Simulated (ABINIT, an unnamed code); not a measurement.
# SiC (Moissanite): G0W0 on several meshes in ABINIT, part 2 of 2

Aim: the GW shift of SiC (Moissanite) against the k mesh.

ABINIT 10.8.3.22 (patched build); LDA and many-body steps on it, plane waves. Known limits of the many-body steps: not at the basis limit; coarse k mesh.

So far. Step 4 (3×3×2): The gap on the mesh goes from 2.22 eV to 2.81 eV, a correction of +0.59 eV. Step 5 (Empty states on the mesh, 6×6×4 mesh, 62 bands): On this mesh the gap is 2.222 eV.

## Step 6: Screening, 6×6×4 mesh, 58 bands, screening to 141.5 eV

This step: RPA screening on LDA, plane waves, norm-conserving pseudopotentials.

run.abi reads:

```
acell 3*1.0 Angstrom
rprim 
  3.075999999976 0.000000000005 0.000000000000
  -1.537999999993 2.663894142018 0.000000000000
  0.000000000000 0.000000000000 5.048000000000
ntypat 2
znucl 14 6
natom 4
typat 1 1 2 2
xred 
  0.333333333333 0.666666666667 0.000000000000
  0.666666666667 0.333333333333 0.500000000000
  0.333333333333 0.666666666667 0.385000000000
  0.666666666667 0.333333333333 0.885000000000
pp_dirpath "pseudos"
pseudos "Si.upf, C.upf"
ecut 37
ngkpt 6 6 4
nshiftk 1
shiftk 0 0 0
kptopt 1
chksymbreak 0
istwfk *1
occopt 1
irdwfk 1
optdriver 3
nband 58
ecuteps 5.2
inclvkb 2
awtr 1
symchi 1
indata_prefix "in"
outdata_prefix "out"
tmpdata_prefix "tmp"
```

Launch:

```bash
$ abinit run.abi > log
```

Numbers of over 12 decimals in the logs are rounded to 6 here.

What it wrote:

```text
.Version 10.8.3.22 of ABINIT. v10.8.2 released Aug 2026.

 Symmetries : space group P6_3 m c (#186); Bravais hP (primitive hexag.)
[... echo of the input left out ...]
== DATASET  1 ==================================================================
-   mpi_nproc: 1, omp_nthreads: -1 (-1 if OMP is not activated)

--- !DatasetInfo
iteration_state: {dtset: 1, }
dimensions: {natom: 4, nkpt: 21, mband: 58, nsppol: 1, nspinor: 1, nspden: 1, mpw: 3018, }
cutoff_energies: {ecut:  37.0, pawecutdg:  -1.0, }
electrons: {nelect:   1.60000000E+01, charge:   0.00000000E+00, occopt:   1.00000000E+00, tsmear:   1.00000000E-02, }

 SCREENING: Calculation of the susceptibility and dielectric matrices

 Based on a program developped by R.W. Godby, V. Olevano, G. Onida, and L. Reining.
 Incorporated in ABINIT by V. Olevano, G.-M. Rignanese, and M. Torrent.
.Using double precision arithmetic ; gwpc =  8

[... cell and pseudopotentials left out ...]
--------------------------------------------------------------------------------

 ==== K-mesh for the wavefunctions ====
 Number of points in the irreducible wedge :    21
[... list of points left out ...]
 Together with 12 symmetry operations and time-reversal symmetry
 yields   144 points in the full Brillouin Zone.

 ==== Q-mesh for the screening function ====
 Number of points in the irreducible wedge :    21
[... list of points left out ...]
 Together with 12 symmetry operations and time-reversal symmetry
 yields   144 points in the full Brillouin Zone.

 setmesh: FFT mesh size selected  =    20x   20x   36
          total number of points  =        14400

 vcoul_init : cutoff-mode = AUXILIARY_FUNCTION
 q-points for optical limit:   1
     1)      0.000010    0.000020    0.000030

- screening: taking advantage of time-reversal symmetry
- Maximum band index for partially occupied states nbvw = 8
- Remaining bands to be divided among processors   nbcw = 50
- Number of bands treated by each node ~50

 Number of electrons calculated from density =   16.0000; Expected =   16.0000
 average of density, n =  0.057319
 r_s =    1.6089
 omega_plasma =   23.0944 [eV]

 calculating chi0 at frequencies [eV] :
  1    0.000000E+00    0.000000E+00
  2    0.000000E+00    2.309436E+01

--------------------------------------------------------------------------------
  q-point number  1        q = ( 0.000000, 0.000000, 0.000000) [r.l.u.]
--------------------------------------------------------------------------------
[... chi0 elements left out ...]
 For q-point:  0.000010 0.000020 0.000030
  dielectric constant =   6.9606
  dielectric constant without local fields =   7.6099

  Average fulfillment of the sum rule on Im[epsilon] for q-point    1 :     69.35  [%]
[... wings left out ...]
  q-point number  2        q = ( 0.166667, 0.000000, 0.000000) [r.l.u.]
--------------------------------------------------------------------------------
[... chi0 elements left out ...]
  Average fulfillment of the sum rule on Im[epsilon] for q-point    2 :     84.17  [%]

 [... 19 further q-points ...]
```

Numbers from this step:

- ε∞ with local fields, on this mesh, along the program's q direction: 6.961
- the same without local fields: 7.610
- plasma frequency: 23.09 eV
- plane waves in the screening matrix: 147

## Step 7: 6×6×4

This step: G0W0 on LDA, plane waves, norm-conserving pseudopotentials.

Changes to run.abi since step 6:

```diff
@@ -25,8 +25,19 @@
 irdwfk 1
-optdriver 3
+optdriver 4
 nband 58
+gwcalctyp 0
+ecutsigx 37
+symsigma 1
+nkptgw 3
+kptgw 
+  0.0000000000 0.0000000000 0.0000000000
+  0.3333333333 0.3333333333 0.0000000000
+  0.5000000000 0.0000000000 0.0000000000
+bdgw 
+  6 10
+  7 10
+  7 10
 ecuteps 5.2
-inclvkb 2
-awtr 1
-symchi 1
+irdscr 1
+ppmodel 1
 indata_prefix "in"
```

Launch:

```bash
$ abinit run.abi > log
```

What it wrote:

```text
.Version 10.8.3.22 of ABINIT. v10.8.2 released Aug 2026.

 Symmetries : space group P6_3 m c (#186); Bravais hP (primitive hexag.)
[... echo of the input left out ...]
== DATASET  1 ==================================================================
-   mpi_nproc: 1, omp_nthreads: -1 (-1 if OMP is not activated)

--- !DatasetInfo
iteration_state: {dtset: 1, }
dimensions: {natom: 4, nkpt: 21, mband: 58, nsppol: 1, nspinor: 1, nspden: 1, mpw: 3018, }
cutoff_energies: {ecut:  37.0, pawecutdg:  -1.0, }
electrons: {nelect:   1.60000000E+01, charge:   0.00000000E+00, occopt:   1.00000000E+00, tsmear:   1.00000000E-02, }

 SIGMA: Calculation of the GW corrections

 Based on a program developped by R.W. Godby, V. Olevano, G. Onida, and L. Reining.
 Incorporated in ABINIT by V. Olevano, G.-M. Rignanese, and M. Torrent.
.Using double precision arithmetic ; gwpc =  8

[... cell and pseudopotentials left out ...]
--------------------------------------------------------------------------------

 ==== K-mesh for the wavefunctions ====
 Number of points in the irreducible wedge :    21
[... list of points left out ...]
 Together with 12 symmetry operations and time-reversal symmetry
 yields   144 points in the full Brillouin Zone.

 ==== Q-mesh for screening function ====
 Number of points in the irreducible wedge :    21
[... list of points left out ...]
 Together with 12 symmetry operations and time-reversal symmetry
 yields   144 points in the full Brillouin Zone.

 vcoul_init : cutoff-mode = AUXILIARY_FUNCTION
 q-points for optical limit:   1
     1)      0.000010    0.000020    0.000030
 setmesh: FFT mesh size selected  =    27x   27x   54
          total number of points  =        39366

 Number of electrons calculated from density =   16.0000; Expected =   16.0000
[...]
number of plane-waves for wavefunctions          2997
 number of bands                                    58
 number of q-points in IBZ                          21
 number of frequencies                               2
 number of real frequencies                          1
 number of imag frequencies                          1

 matrix elements of self-energy operator (all in [eV])

 Perturbative Calculation

--- !SelfEnergy_ee
iteration_state: {dtset: 1, }
kpoint     : [   0.000,    0.000,    0.000, ]
spin       : 1
KS_gap     :    4.582
QP_gap     :    5.446
Delta_QP_KS:    0.863
data: !SigmaeeData |
     Band     E0 <VxcDFT>   SigX SigC(E0)      Z dSigC/dE  Sig(E)    E-E0       E
        6   7.133 -14.945 -17.657   2.519   0.794  -0.259 -15.098  -0.153   6.980
        7   7.133 -14.945 -17.657   2.519   0.794  -0.259 -15.098  -0.153   6.980
        8   7.406 -14.785 -17.239   2.304   0.796  -0.256 -14.904  -0.120   7.286
[...]
--- !SelfEnergy_ee
iteration_state: {dtset: 1, }
kpoint     : [   0.333,    0.333,    0.000, ]
spin       : 1
KS_gap     :    6.273
QP_gap     :    7.406
Delta_QP_KS:    1.133
data: !SigmaeeData |
     Band     E0 <VxcDFT>   SigX SigC(E0)      Z dSigC/dE  Sig(E)    E-E0       E
[...]
--- !SelfEnergy_ee
iteration_state: {dtset: 1, }
kpoint     : [   0.500,    0.000,    0.000, ]
spin       : 1
KS_gap     :    3.994
QP_gap     :    4.965
Delta_QP_KS:    0.971
data: !SigmaeeData |
     Band     E0 <VxcDFT>   SigX SigC(E0)      Z dSigC/dE  Sig(E)    E-E0       E
[...]
9   9.910 -10.769  -6.091  -3.900   0.822  -0.217 -10.130   0.640  10.550
       10  11.540 -11.892  -6.968  -3.935   0.811  -0.234 -11.091   0.801  12.341

== END DATASET(S) ==============================================================
================================================================================

 -outvars: echo values of variables after computation  --------
           etotal      0.0000000000E+00
            nband          58
             nkpt          21
          spgroup         186
 [... the other variables as echoed above ...]

 Calculation completed.
```

Numbers from this step:

- G0W0 gap on the points computed: 2.949 eV
- starting gap on the mesh: 2.222 eV
- k of the valence top: 0, 0, 0
- k of the conduction bottom: 0.3333, 0.3333, 0
- Z at the valence top: 0.796
- Z at the conduction bottom: 0.826
- least direct G0W0 gap on the computed points: 4.965 eV

Against G0W0 in ABINIT (3×3×2 mesh, 58 bands, screening to 141.5 eV, Godby-Needs plasmon pole), the gap moves by +0.135 eV.

## Step 8: Side by side

```tsv
run	mesh	bands	screening cutoff (eV)	DFT gap (eV)	gap on the mesh (eV)	direct (eV)	ε∞ used
3×3×2	3×3×2	58	141.5	2.222	2.814	5.237	8.80
6×6×4	6×6×4	58	141.5	2.222	2.949	4.965	6.96
```

## Step 9: Results

- 3×3×2: 2.814 eV
- 6×6×4: 2.949 eV
- known limits: not at the basis limit; coarse k mesh

6×6×4: +0.135 eV against 3×3×2. Bands and cutoff are finite, so the gap is not at the basis limit. The miss can reach some tenths of an eV and take either sign; the mesh is an error of its own. In the G0W0 runs levels were corrected at 3 k points alone, so a gap called «on the mesh» is the least over those, and an edge elsewhere would be missed. The 3×3×2 mesh is coarse for this cell, which bears on the long-range parts of exchange and screening.

[Paths, hosts, dates, memory and timing lines, banners, echoed tables and standing remarks are left out of the program output.]

[Logs are printed without paths, hosts, clocks, repeated set-up lines and the standing remarks that a program may print on its own settings, such as how far it seeks lower states.]

[Runs of the session that timed out or met a known fault of the program may be left out.]

[Hosts, paths, dates, database ids (printed as entryN), source tags and the programs' standing remarks are cut or masked in the printed files.]

[G0W0 gaps are taken among the corrected bands and points alone; a level outside them can change the order at an edge.]

[Where the unnamed code stands beside ABINIT at settings called matched, ABINIT's density can come from a denser mesh and the files from another edition; pairs whose starting gaps differed by over 0.03 eV were left out, so agreement reads better than it is.]
